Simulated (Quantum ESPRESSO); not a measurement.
# Monolayer ZrBrN: surface electronic structure, part 2 of 3

How far below the vacuum do the levels of monolayer ZrBrN lie, and where along the normal do they sit?

Quantum ESPRESSO 7.5; DFT, PBEsol, plane waves, ultrasoft GBRV pseudopotentials, scalar-relativistic.

So far. Step 2 (The crystal that the slab is cut from): At this level the gap is 1.54 eV on the k-mesh of the self-consistent run, which can miss the band edges.

## (6) Projected DOS and spectra

projwfc.x splits the states by atom and shell, which the spectra need, since each shell has its own cross section.

projwfc.in

```
&projwfc
  prefix = 'pes'
  outdir = './tmp'
  filpdos = 'pes'
  ngauss = 0
  degauss = 0.00882
  DeltaE = 0.05
  Emin = -30.11
  Emax = 11.89
/
```

Run with:

```bash
OMP_NUM_THREADS=1 mpirun -n 4 projwfc.x -in projwfc.in > projwfc.out
```

The job ended after 2.8 s (4 MPI ranks of AMD EPYC 9R14 (Zen 4), shared host; 8.5 s of CPU time).

This step gave:

```
zero of energy                                 : valence-band maximum
gap from the DOS mesh                          : 1.794 eV
share of occupied states in no projected shell : 0.0023 of the occupied states in the window
```

The DOS has structure finer than the step of the table below, so its rows give means over 1 eV, whole bins alone (the curve runs from -28.5 to 5.67 eV). Peaks (eV: height): total -26.6: 13.8, -26.1: 21.4, -3.5: 10.9, -1.6: 10.6; Br 4p -3.2: 3.37, -2.5: 4.91, -1.6: 7.3; N 2p -4.4: 2.13, -3.5: 4.55, -1.0: 2.53, -0.5: 1.84; Zr 4d -4.4: 1.25, -3.5: 3.31, 3.5: 5.63, 5.6: 2.00; N 2s -26.6: 0.403, -12.6: 2.79, -12.2: 2.87.

DOS against E, zero at the valence-band maximum; means over each step; 7 of 9 lines; values in states/eV/cell:

```
E (eV)    total    Br 4p     N 2p   Zr 4d     N 2s   Zr 5p    Zr 5s
   -28        0        0        0       0        0       0        0
   -27     3.19  0.00873   0.0447  0.0178   0.0906  0.0392   0.0141
   -26     8.80   0.0250    0.168  0.0268   0.0236  0.0994   0.0229
   -25        0        0        0       0        0       0        0
   -24        0        0        0       0        0       0        0
   -23        0        0        0       0        0       0        0
   -22        0        0        0       0        0       0        0
   -21        0        0        0       0        0       0        0
   -20        0        0        0       0        0       0        0
   -19        0        0        0       0        0       0        0
   -18        0        0        0       0        0       0        0
   -17        0        0        0       0        0       0        0
   -16        0        0        0       0        0       0        0
   -15  0.00681   1.0e-5   6.5e-6  5.0e-5   4.6e-4  3.0e-4  0.00132
   -14     3.99  0.00381  0.00243   0.151   0.0458   0.385    0.150
   -13     2.19   8.5e-4  0.00381   0.349     1.31   0.315    0.135
   -12     1.81  0.00103  0.00474   0.251     1.15   0.333   0.0417
   -11        0        0        0       0        0       0        0
   -10        0        0        0       0        0       0        0
    -9        0        0        0       0        0       0        0
    -8        0        0        0       0        0       0        0
    -7        0        0        0       0        0       0        0
    -6        0        0        0       0        0       0        0
    -5    0.556   0.0560    0.270   0.162  0.00126  0.0144   0.0466
    -4     4.73    0.857     2.02    1.38   0.0241   0.210    0.197
    -3     7.00     2.81     1.99    1.63   0.0192   0.396   0.0744
    -2     6.17     3.99     1.17   0.677   0.0313   0.182   0.0614
    -1     5.06     2.54     1.97   0.344   0.0190   0.119   0.0332
     0    0.484   0.0456    0.372  0.0441  0.00247  0.0128  0.00209
     1   1.3e-4        0        0  1.3e-4        0       0        0
     2    0.204  0.00203   0.0187   0.180   1.4e-4  6.4e-4   1.4e-4
     3     4.50    0.287    0.440    3.48   0.0191   0.116   0.0373
     4     5.05    0.309    0.405    3.97   0.0201   0.160   0.0639
     5     2.98    0.159    0.375    1.82   0.0414   0.236    0.135
```

Sums over each group's atoms; a table of it gives point samples, which can step over narrow peaks. The DOS of the group by E, zero at the valence-band maximum; 7 of 16 lines; values in states/eV:

```
E (eV)  layer 1: Br 4p  other layers: Br 4p  layer 3: N 2p  inner group: N 2p  layer 2: Zr 4d  inner group: Zr 4d  layer 3: N 2s
   -28               0                    0              0                  0               0                   0              0
   -26          0.0183               0.0183         0.0984             0.0984          0.0176              0.0176        0.00537
   -24               0                    0              0                  0               0                   0              0
   -22               0                    0              0                  0               0                   0              0
   -20               0                    0              0                  0               0                   0              0
   -18               0                    0              0                  0               0                   0              0
   -16               0                    0              0                  0               0                   0              0
   -14         0.00370              0.00370        0.00245            0.00245           0.146               0.146         0.0333
   -12          3.4e-4               3.4e-4        0.00157            0.00157           0.109               0.109          0.528
   -10               0                    0              0                  0               0                   0              0
    -8               0                    0              0                  0               0                   0              0
    -6               0                    0              0                  0               0                   0              0
    -4           0.263                0.263          0.512              0.512           0.331               0.331        0.00829
    -2            1.56                 1.56          0.506              0.506           0.286               0.286         0.0181
     0         0.00506              0.00506         0.0468             0.0468         0.00587             0.00587         8.5e-5
     2          9.4e-5               9.4e-5        0.00403            0.00403          0.0465              0.0465              0
     4           0.138                0.138          0.128              0.128            1.80                1.80        0.00813
```

Simulated valence spectra by photon energy, shown to 13 eV, since a deeper line would dwarf them at some energies; the 100 % can be that line's tail at the edge; this run's widths, added to any smearing of the DOS itself: Gaussian 0.6 eV, Lorentzian 0.1 eV plus 0.05 an eV of depth. Intensity against binding energy, zero at the valence-band maximum; values in % of the maximum within 13 eV:

```
binding energy (eV)  21.2 eV  150 eV  1486.7 eV  9251.7 eV
               -1.0     1.16    1.43       1.25       1.49
               -0.5     2.07    2.57       1.86       2.08
                0.0     7.36    10.3       4.28       4.26
                0.5     28.0    37.2       16.8       16.2
                1.0     67.7    71.6       57.1       56.5
                1.5     99.5    89.2       98.4       98.3
                2.0     80.4    70.1       82.6       83.0
                2.5     75.1    67.5       75.5       76.0
                3.0     83.1    84.6       70.7       65.6
                3.5     87.0    98.1       63.3       54.0
                4.0     49.1    59.9       33.3       30.1
                4.5     26.5    34.9       16.6       16.4
                5.0     9.06    12.1       6.18       6.56
                5.5     2.88    4.09       2.62       3.23
                6.0     1.56    2.52       1.84       2.59
                6.5     1.04    2.00       1.56       2.43
                7.0    0.755    1.80       1.44       2.46
                7.5    0.578    1.77       1.42       2.60
                8.0    0.459    1.86       1.47       2.84
                8.5    0.374    2.08       1.59       3.20
                9.0    0.312    2.46       1.78       3.71
                9.5    0.264    3.08       2.08       4.44
               10.0    0.226    4.15       2.57       5.52
               10.5    0.197    6.19       3.43       7.23
               11.0    0.172    10.9       5.22       10.3
               11.5        -    25.3       10.2       17.2
               12.0        -    61.5       22.3       33.1
               12.5        -    89.6       33.8       54.7
```

Maxima picked by a test of local sharpness, so broad peaks and shoulders can be missing; peaks within 0.45 eV of a curve's cut are left out. Valence peaks, by row:

```
photon energy (eV)  binding energy (eV)  height (% of the maximum within 13 eV)  main shell  its share (%)
              21.2                3.353                                   90.67       Br 4p          37.59
              21.2                1.553                                     100       Br 4p          71.66
               150                 26.3                                   70.75       Zr 4p          93.03
               150                 13.9                                    65.9       Br 4s          76.46
               150                12.55                                   90.25        N 2s          86.89
               150                3.403                                     100        N 2p          54.72
               150                1.453                                    89.6       Br 4p          46.07
              1487                26.25                                   240.8       Zr 4p          99.36
              1487                13.95                                   71.73       Br 4s          90.62
              1487                1.603                                     100       Br 4p          90.52
              9252                26.25                                   339.5       Zr 4p           99.3
              9252                13.95                                   273.4       Br 4s          97.15
              9252                1.603                                     100       Br 4p          92.99
```

The intensity has structure finer than the step of the table below, so its rows give means over 1 eV, whole bins alone (the curve runs from -28.5 to 1.47 eV). Peaks (eV: height): Br K-beta valence -1.9: 100.0; Br K-beta valence, E along x -2.6: 91.2; Br K-beta valence, E along y -1.6: 121; Br K-beta valence, E along z -2.2: 99.5; Br L3-N1 -13.9: 99.7.

Shapes are the site's partial DOS without matrix elements, which overweights lines from ligand s bands. The intensity by emission energy less the core level's binding energy, zero at the valence-band maximum; means over each step; 7 of 10 lines; values in % of the unpolarised maximum:

```
emission energy less the core level's binding energy (eV)  Br K-beta valence  Br K-beta valence, E along x  Br K-beta valence, E along y  Br K-beta valence, E along z  Br L3-N1  Zr L-beta2     N K
                                                      -28              0.510                         0.573                         0.358                         0.598     0.522       0.741   0.554
                                                      -27              0.625                         0.728                         0.394                         0.753     0.696        1.12    1.78
                                                      -26              0.680                         0.798                         0.428                         0.813     0.822        1.22    2.47
                                                      -25              0.641                         0.728                         0.457                         0.738     0.820       0.933   0.872
                                                      -24              0.603                         0.653                         0.489                         0.667     0.891       0.739   0.326
                                                      -23              0.603                         0.631                         0.531                         0.648      1.05       0.693   0.175
                                                      -22              0.632                         0.647                         0.581                         0.667      1.31       0.726   0.117
                                                      -21              0.681                         0.689                         0.641                         0.712      1.69       0.813  0.0905
                                                      -20              0.747                         0.752                         0.712                         0.777      2.28       0.956  0.0776
                                                      -19              0.831                         0.833                         0.797                         0.863      3.25        1.18  0.0721
                                                      -18              0.934                         0.937                         0.898                         0.970      5.00        1.53  0.0713
                                                      -17               1.06                          1.07                          1.02                          1.11      8.65        2.13  0.0745
                                                      -16               1.23                          1.23                          1.17                          1.28      18.0        3.35  0.0824
                                                      -15               1.44                          1.45                          1.35                          1.51      48.3        6.15   0.104
                                                      -14               1.70                          1.72                          1.59                          1.79      92.1        11.5   0.159
                                                      -13               2.01                          2.04                          1.89                          2.11      51.8        17.4   0.229
                                                      -12               2.42                          2.46                          2.27                          2.54      20.0        15.7   0.255
                                                      -11               2.99                          3.06                          2.78                          3.15      9.33        8.62   0.192
                                                      -10               3.80                          3.92                          3.48                          4.02      5.30        5.64   0.233
                                                       -9               5.02                          5.22                          4.51                          5.34      3.43        5.19   0.316
                                                       -8               6.95                          7.31                          6.07                          7.46      2.43        6.19   0.469
                                                       -7               10.2                          11.0                          8.61                          11.2      1.87        9.09   0.793
                                                       -6               16.5                          18.1                          13.1                          18.3      1.62        16.7    1.77
                                                       -5               29.5                          33.3                          22.0                          33.3      1.89        39.1    13.4
                                                       -4               53.9                          61.4                          40.0                          60.4      2.87        81.0    59.6
                                                       -3               83.3                          87.2                          73.6                          89.3      3.59        92.4    64.0
                                                       -2               98.3                          85.7                           113                          96.8      2.73        63.3    41.4
                                                       -1               79.3                          65.1                           102                          70.5      1.41        37.7    62.8
                                                        0               43.5                          37.2                          56.0                          37.3     0.768        17.8    15.0
```

Sums over each group's atoms; left-over states aren't shared out by site. Site centres, by row:

```
       group  element  shell  occupied states  centre of occupied part (eV)  centre up to the window's top (eV)
     layer 1       Br     4s            1.742                        -13.61                              -12.81
     layer 1       Br     4p             5.17                        -2.274                              -1.794
     layer 2       Zr     5s           0.3899                        -8.676                              -5.356
     layer 2       Zr     4p            5.702                        -26.29                              -26.29
     layer 2       Zr     5p            1.052                        -9.369                              -6.055
     layer 2       Zr     4d            2.517                        -4.714                              0.9609
     layer 3        N     2s            1.361                        -12.79                              -12.14
     layer 3        N     2p            4.008                         -3.18                              -2.187
 inner group        N     2s            1.361                        -12.79                              -12.14
 inner group        N     2p            4.008                         -3.18                              -2.187
 inner group       Zr     5s           0.3899                        -8.676                              -5.356
 inner group       Zr     4p            5.702                        -26.29                              -26.29
 inner group       Zr     5p            1.052                        -9.369                              -6.055
 inner group       Zr     4d            2.517                        -4.714                              0.9609
other layers       Br     4s            1.742                        -13.61                              -12.81
other layers       Br     4p             5.17                        -2.274                              -1.794
```

Window up to 5.7 eV. Shell moments, by row:

```
element  shell  occupied states an atom  centre of occupied part (eV)  rms width of occupied part (eV)  centre up to the window's top (eV)  rms width up to the window's top (eV)
     Br     4s                    1.742                        -13.61                            2.174                              -12.81                                  4.336
     Br     4p                     5.17                        -2.274                            1.652                              -1.794                                  2.321
     Zr     5s                   0.3899                        -8.676                            6.329                              -5.356                                  7.933
     Zr     4p                    5.702                        -26.29                            0.248                              -26.29                                  0.248
     Zr     5p                    1.052                        -9.369                            6.757                              -6.055                                  8.383
     Zr     4d                    2.517                        -4.714                            4.144                              0.9609                                  4.766
      N     2s                    1.361                        -12.79                            3.467                              -12.14                                  4.747
      N     2p                    4.008                         -3.18                            4.036                              -2.187                                    4.5
```

Shapes are the site's partial DOS without matrix elements, which overweights lines from ligand s bands. Emission peaks, by row:

```
                        line  energy (eV)  height (%)
           Br K-beta valence       -1.953         100
Br K-beta valence, E along x       -2.603       91.21
Br K-beta valence, E along y       -1.653       120.6
Br K-beta valence, E along z       -2.253       99.55
                    Br L3-N1       -13.95         100
                  Zr L-beta2        -12.6       18.89
                  Zr L-beta2       -3.353         100
                         N K       -4.353        44.3
                         N K       -3.503         100
                         N K       -1.053       71.84
              N K, E along x       -3.603       113.8
              N K, E along x       -1.003       81.83
              N K, E along y       -4.353       62.05
              N K, E along y       -3.403       117.6
              N K, E along y       -1.153       39.97
              N K, E along y      -0.4529       66.55
              N K, E along z       -4.403        31.8
              N K, E along z       -3.553       84.52
              N K, E along z       -1.453       105.3
```

Recipe: projected DOS times atomic cross section and asymmetry factor (linear light, 0° from the polarisation), occupied states only, a Lorentzian width of 0.1 eV growing by 0.05 eV per eV of binding energy, and a resolution of 0.6 eV. Each atom is damped by exp[−depth/(λ cos θ)], θ = 30° from the normal, λ from the universal curve. Curves are cut 10 eV under the photon energy, above any shell that the free atom's threshold puts out of reach, or at the lower edge of the window: 11.2 eV at 21.2 eV, 28.6 eV at 150 eV, 28.6 eV at 1486.7 eV and 28.6 eV at 9251.7 eV. Matrix elements of the solid and inelastic losses aren't modelled, nor non-dipole terms, which matter above 3 keV.

Share of each shell in the spectrum's area (%), by photon energy:

```
shell  21.2 eV  150 eV  1486.7 eV  9251.7 eV
Br 4s      0.0    12.2       11.4       30.0
Br 4p     52.3    13.1       20.7       13.6
Zr 4p      0.0    21.4       57.3       51.8
Zr 4d     19.7     7.7        5.4        0.7
 N 2s      0.0    21.6        4.0        2.1
 N 2p     27.9    23.2        0.3        0.0
```

(Part 2 of 3 ends here.)

[Logs are printed without paths, hosts, clocks, repeated set-up lines and the standing remarks that a program may print on its own settings, such as how far it seeks lower states.]

[Hosts, paths, dates, database ids (printed as entryN), source tags and the programs' standing remarks are cut or masked in the printed files.]

[Maps of the electrostatic potential energy from the unnamed code leave out the sawtooth potential of an applied field or a dipole correction, so their vacuum need not be flat; work functions include it.]
